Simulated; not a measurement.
## Bands, cutoff and cost in G0W0 for PbO (Massicot)

Aim: see how the G0W0 gap of PbO (Massicot) on r2SCAN moves with empty bands and screening cutoff, and what each rung costs.

Calculated with an electronic-structure code; G0W0 on r2SCAN, plane waves, PAW; PAW set soft_1.

This is a report of a sequence of runs, with most program output left out.

## Step 1: Set-up

It takes space group Pbcm (No. 57, orthorhombic). Conventional cell: a = 5.893 Å, b = 5.490 Å, c = 4.753 Å, α = 90.00°, β = 90.00°, γ = 90.00°. Nearest to Pb lie 4 O at 2.22 to 2.48 Å. Nearest to O lie 4 Pb at 2.22 to 2.48 Å. Farther neighbours and most contacts between anions are not listed.

The cell and positions come from the Crystallography Open Database and are kept as given unless a step says otherwise. Spin-orbit coupling is left out unless a step names it.

## Step 2: 162 empty bands, screening to 60 eV

G0W0 replaces the xc potential by the self-energy, built once from these orbitals. Only a window of levels is corrected, while the sums run over the empty bands that the input names. This step takes PAW set soft_1 files.

Input file input.yaml:

```yaml
crystal:
  lattice:
    - [5.8931, 0.0, 0.0]
    - [0.0, 5.4904, 0.0]
    - [0.0, 0.0, 4.7528]
  atoms:
    - { symbol: Pb, position: [0.2297, 0.9884, 0.25] }
    - { symbol: Pb, position: [0.7703, 0.0116, 0.75] }
    - { symbol: Pb, position: [0.2297, 0.5116, 0.75] }
    - { symbol: Pb, position: [0.7703, 0.4884, 0.25] }
    - { symbol: O, position: [0.8653, 0.0917, 0.25] }
    - { symbol: O, position: [0.1347, 0.9083, 0.75] }
    - { symbol: O, position: [0.8653, 0.4083, 0.75] }
    - { symbol: O, position: [0.1347, 0.5917, 0.25] }
kpoints:
  mp_grid: { grid: [4, 4, 4] }
hamiltonian:
  xc: r2scan
  pseudopotentials: { kind: paw, paw: { folder: soft_1 } }
scf:
  occupations: { method: fixed }
gw:
  n_empty_bands: 162
  ecut_chi: 60
  qp_bands: [v2, c2]
  qp_kpoints: band_edges
  screening: { model: contour_deformation }
```

Command:

```
dft run input.yaml --threads 2 --pin off --max-ram 92160MiB --backend cuda --events-out ev --progress --plain --runs-dir out --devices 1 --max-vram 13GiB
```

Wall time 54 s (1 × NVIDIA H100 80GB HBM3 (shared by 6 runs) with 2 threads of AMD EPYC 7R13 (Zen 3), shared host); peak memory 1.8 GiB.

Numbers from this step:

- bands summed: 202
- RPA ε∞ on this mesh (eigenvalues): 5.343, 5.549, 5.843
- plane waves in the screening matrix: 159
- q-points in the mesh: 64
- G0W0 gap on the mesh: 3.078 eV
- k of the valence top: 0, 0, 0
- k of the conduction bottom: -0.5, -0.5, 0.25
- starting gap on the mesh: 2.805 eV
- Z at the valence top: 0.7570
- Z at the conduction bottom: 0.8151
- least direct G0W0 gap on the computed points: 3.515 eV

The gap on the mesh goes from 2.80 eV to 3.08 eV, a correction of +0.27 eV. Between the two edge states, bare exchange in place of the xc potential would open the gap by 6.49 eV, and correlation takes back 6.22 eV.

## Step 3: 459 empty bands, screening to 120 eV

Another rung: the empty bands reach about as high as the screening cutoff, so the two stay in balance.

input.yaml: that of step 2 with these lines changed.

```diff
@@ -22,4 +22,4 @@
 gw:
-  n_empty_bands: 162
-  ecut_chi: 60
+  n_empty_bands: 459
+  ecut_chi: 120
   qp_bands: [v2, c2]
```

Run time: 97 s. Hardware: 1 × NVIDIA H100 80GB HBM3 (shared by 6 runs) with 2 threads; peak memory 3 GiB.

This step gave:

* bands summed: 499
* RPA ε∞ on this mesh (eigenvalues): 5.303, 5.501, 5.765
* plane waves in the screening matrix: 463
* q-points in the mesh: 64
* G0W0 gap on the mesh: 3.178 eV
* k of the valence top: 0, 0, 0
* k of the conduction bottom: -0.5, -0.5, 0.25
* starting gap on the mesh: 2.805 eV
* Z at the valence top: 0.7512
* Z at the conduction bottom: 0.8127
* least direct G0W0 gap on the computed points: 3.562 eV

Against the run with 4×4×4 mesh, 162 empty bands, screening to 60 eV, PAW set soft_1 files, the gap moves by +0.10 eV.

## Step 4: 987 empty bands, screening to 200 eV

input.yaml: that of step 3 with these lines changed.

```diff
@@ -22,4 +22,4 @@
 gw:
-  n_empty_bands: 459
-  ecut_chi: 120
+  n_empty_bands: 987
+  ecut_chi: 200.0
   qp_bands: [v2, c2]
```

The job ended after 4.2 min (1 × NVIDIA H100 80GB HBM3 (shared by 6 runs) with 2 threads; peak memory 6.5 GiB).

This step gave:

* bands summed: 1027
* RPA ε∞ on this mesh (eigenvalues): 5.274, 5.465, 5.728
* plane waves in the screening matrix: 983
* G0W0 gap on the mesh: 3.326 eV
* k of the valence top: 0, 0, 0
* k of the conduction bottom: -0.5, -0.5, 0.25
* starting gap on the mesh: 2.805 eV
* least direct G0W0 gap on the computed points: 3.655 eV

Against the run with 4×4×4 mesh, 459 empty bands, screening to 120 eV, PAW set soft_1 files, the gap moves by +0.15 eV.

## Step 5: Changing the k mesh: 2×2×2 mesh, 459 empty bands, screening to 120 eV, PAW set soft_1 files

Only the mesh changes. It samples the long-range screening, which converges on its own terms. Bands and cutoff differ from the step before, so it is read against an earlier run that matches them.

input.yaml: that of step 4 with these lines changed.

```diff
@@ -15,3 +15,3 @@
 kpoints:
-  mp_grid: { grid: [4, 4, 4] }
+  mp_grid: { grid: [2, 2, 2] }
 hamiltonian:
@@ -22,4 +22,4 @@
 gw:
-  n_empty_bands: 987
-  ecut_chi: 200.0
+  n_empty_bands: 459
+  ecut_chi: 120
   qp_bands: [v2, c2]
```

Elapsed: 26 s, on 1 × NVIDIA H100 80GB HBM3 (shared by 6 runs) with 2 threads; peak memory 1.8 GiB.

Numbers from this step:

- bands summed: 499
- RPA ε∞ on this mesh (eigenvalues): 5.348, 5.359, 5.427
- plane waves in the screening matrix: 463
- G0W0 gap on the mesh: 3.445 eV
- k of the valence top: 0, 0, 0
- k of the conduction bottom: -0.5, -0.5, -0.5
- starting gap on the mesh: 2.917 eV
- least direct G0W0 gap on the computed points: 3.740 eV

Against the run with 4×4×4 mesh, 459 empty bands, screening to 120 eV, PAW set soft_1 files, the gap moves by +0.27 eV, while the start moved by +0.11 eV. A band edge is found at another k point on this mesh.

## Step 6: Changing the frequency model: 4×4×4 mesh, 459 empty bands, screening to 120 eV, plasmon pole, PAW set soft_1 files

A plasmon pole stands in for the full frequency dependence of the screening; this run shows what that costs in accuracy.

input.yaml: that of step 5 with these lines changed.

```diff
@@ -15,3 +15,3 @@
 kpoints:
-  mp_grid: { grid: [2, 2, 2] }
+  mp_grid: { grid: [4, 4, 4] }
 hamiltonian:
@@ -26,2 +26,2 @@
   qp_kpoints: band_edges
-  screening: { model: contour_deformation }
+  screening: { model: godby_needs }
```

Wall time 2 min (1 × NVIDIA H100 80GB HBM3 (shared by 6 runs) with 2 threads); peak memory 3.6 GiB; 3.4 min of CPU time.

Numbers from this step:

```yaml
bands_summed: 499
plasmon_pole_fit_frequency: 26.78 eV
rpa_eps_infinity_on_this_mesh_eigenvalues: 5.303, 5.501, 5.765
plane_waves_in_the_screening_matrix: 463
g0w0_gap_on_the_mesh: 3.117 eV
k_of_the_valence_top: 0, 0, 0
k_of_the_conduction_bottom: -0.5, -0.5, 0.25
starting_gap_on_the_mesh: 2.805 eV
least_direct_g0w0_gap_on_the_computed_points: 3.508 eV
```

Against the run with 4×4×4 mesh, 459 empty bands, screening to 120 eV, PAW set soft_1 files, the gap moves by −0.06 eV.

## Step 7: Changing the files: 4×4×4 mesh, 459 empty bands, screening to 120 eV, hard PAW files

Other atomic data (hard PAW) test the pseudisation: the cutoff goes from 500 to 1050 eV and the valence electrons from 80 to 112, which opens shells that were frozen.

This step: G0W0 on r2SCAN, plane waves, PAW.

input.yaml: that of step 6 with these lines changed.

```diff
@@ -18,3 +18,3 @@
   xc: r2scan
-  pseudopotentials: { kind: paw, paw: { folder: soft_1 } }
+  pseudopotentials: { kind: paw, source: dft }
 scf:
@@ -26,2 +26,2 @@
   qp_kpoints: band_edges
-  screening: { model: godby_needs }
+  screening: { model: contour_deformation }
```

Run time: 4 min. Hardware: 1 × NVIDIA H100 80GB HBM3 (shared by 6 runs) with 2 threads; peak memory 5.8 GiB; 6.6 min of CPU time.

This step gave:

```yaml
bands_summed: 515
rpa_eps_infinity_on_this_mesh_eigenvalues: 5.301, 5.499, 5.762
plane_waves_in_the_screening_matrix: 463
g0w0_gap_on_the_mesh: 3.168 eV
k_of_the_valence_top: 0, 0, 0
k_of_the_conduction_bottom: -0.5, -0.5, 0.25
starting_gap_on_the_mesh: 2.806 eV
least_direct_g0w0_gap_on_the_computed_points: 3.574 eV
```

Against the run with 4×4×4 mesh, 459 empty bands, screening to 120 eV, PAW set soft_1 files, the gap moves by −0.010 eV.

## Step 8: Side by side

Times are wall times on 1 × NVIDIA H100 80GB HBM3 (shared by 6 runs) with 2 threads of AMD EPYC 7R13 (Zen 3), shared host, good to a factor of about two.

```csv
mesh,files,frequency,bands summed,cutoff (eV),start (eV),G0W0 (eV),time,host memory (GiB)
4×4×4,PAW set soft_1,contour deformation,202,60,2.805,3.078,54 s,1.8
4×4×4,PAW set soft_1,contour deformation,499,120,2.805,3.178,97 s,3.0
4×4×4,PAW set soft_1,contour deformation,1027,200,2.805,3.326,4.2 min,6.5
2×2×2,PAW set soft_1,contour deformation,499,120,2.917,3.445,26 s,1.8
4×4×4,PAW set soft_1,plasmon pole,499,120,2.805,3.117,2 min,3.6
4×4×4,hard PAW,contour deformation,515,120,2.806,3.168,4 min,5.8
```

The parts of the quasiparticle energy at the two band edges (eV; QP = start + Σx + Σc − Vxc):

```csv
run,edge,start,Σx,Σc,Vxc,Z,QP
202 bands,valence top,8.16,-22.88,3.33,-19.74,0.76,8.35
202 bands,conduction bottom,10.97,-9.09,-2.88,-12.44,0.82,11.43
499 bands,valence top,8.16,-22.88,3.03,-19.74,0.75,8.05
499 bands,conduction bottom,10.97,-9.09,-3.09,-12.44,0.81,11.23
1027 bands,valence top,8.16,-22.88,2.78,-19.74,0.75,7.80
1027 bands,conduction bottom,10.97,-9.09,-3.19,-12.44,0.81,11.13
```

## Step 9: What came out

| Quantity | Value |
| --- | --- |
| 202 bands, 60 eV | 3.078 eV |
| 499 bands, 120 eV | 3.178 eV |
| 1027 bands, 200 eV | 3.326 eV |
| estimated limit in bands and cutoff | 3.46 eV |
| mesh and start | 4×4×4, r2SCAN |

In words: A line in one over the bands through the two highest rungs gives 3.46 eV, +0.14 eV from the top rung; the pair below gives 3.25 eV, so the estimate is still climbing. The rungs stand 0.39 eV (202 bands), 0.29 eV (499 bands) and 0.14 eV (1027 bands) from it. From 202 to 1027 bands the gap moves by +0.25 eV while the time grows 4.7-fold. Σc changes by −0.55 eV at the valence top and −0.30 eV at the conduction bottom, so both edges matter. On the 2×2×2 mesh in place of 4×4×4 the gap differs by +0.27 eV, of which +0.11 eV is already in the start. The plasmon-pole model gives −0.06 eV against contour deformation, 16 % of the correction, and saved no time in this program. Hard PAW files move the gap by −0.01 eV at equal bands and cutoff, +0.001 eV of it in the start. The 4×4×4 mesh misses a band edge: over a band path and its finer mesh (run apart) the r2SCAN gap is 2.51 eV, so the G0W0 gap over the zone may lie about 0.29 eV below its value on the mesh. Where an edge is built on 6p states of lead, bismuth or thallium, scalar-relativistic gaps usually stand too wide, by a few tenths to over one eV. The many-body steps are scalar-relativistic: spin-orbit coupling is not in them.

[Paths, hosts, dates, memory and timing lines, banners, echoed tables and standing remarks are left out of the program output.]

[Logs are printed without paths, hosts, clocks, repeated set-up lines and the standing remarks that a program may print on its own settings, such as how far it seeks lower states.]

[Runs of the session that timed out or met a known fault of the program may be left out.]

[Cells called generated may have been cut or substituted from an entry of the Crystallography Open Database or the Materials Project.]

[Hosts, paths, dates, database ids (printed as entryN), source tags and the programs' standing remarks are cut or masked in the printed files.]
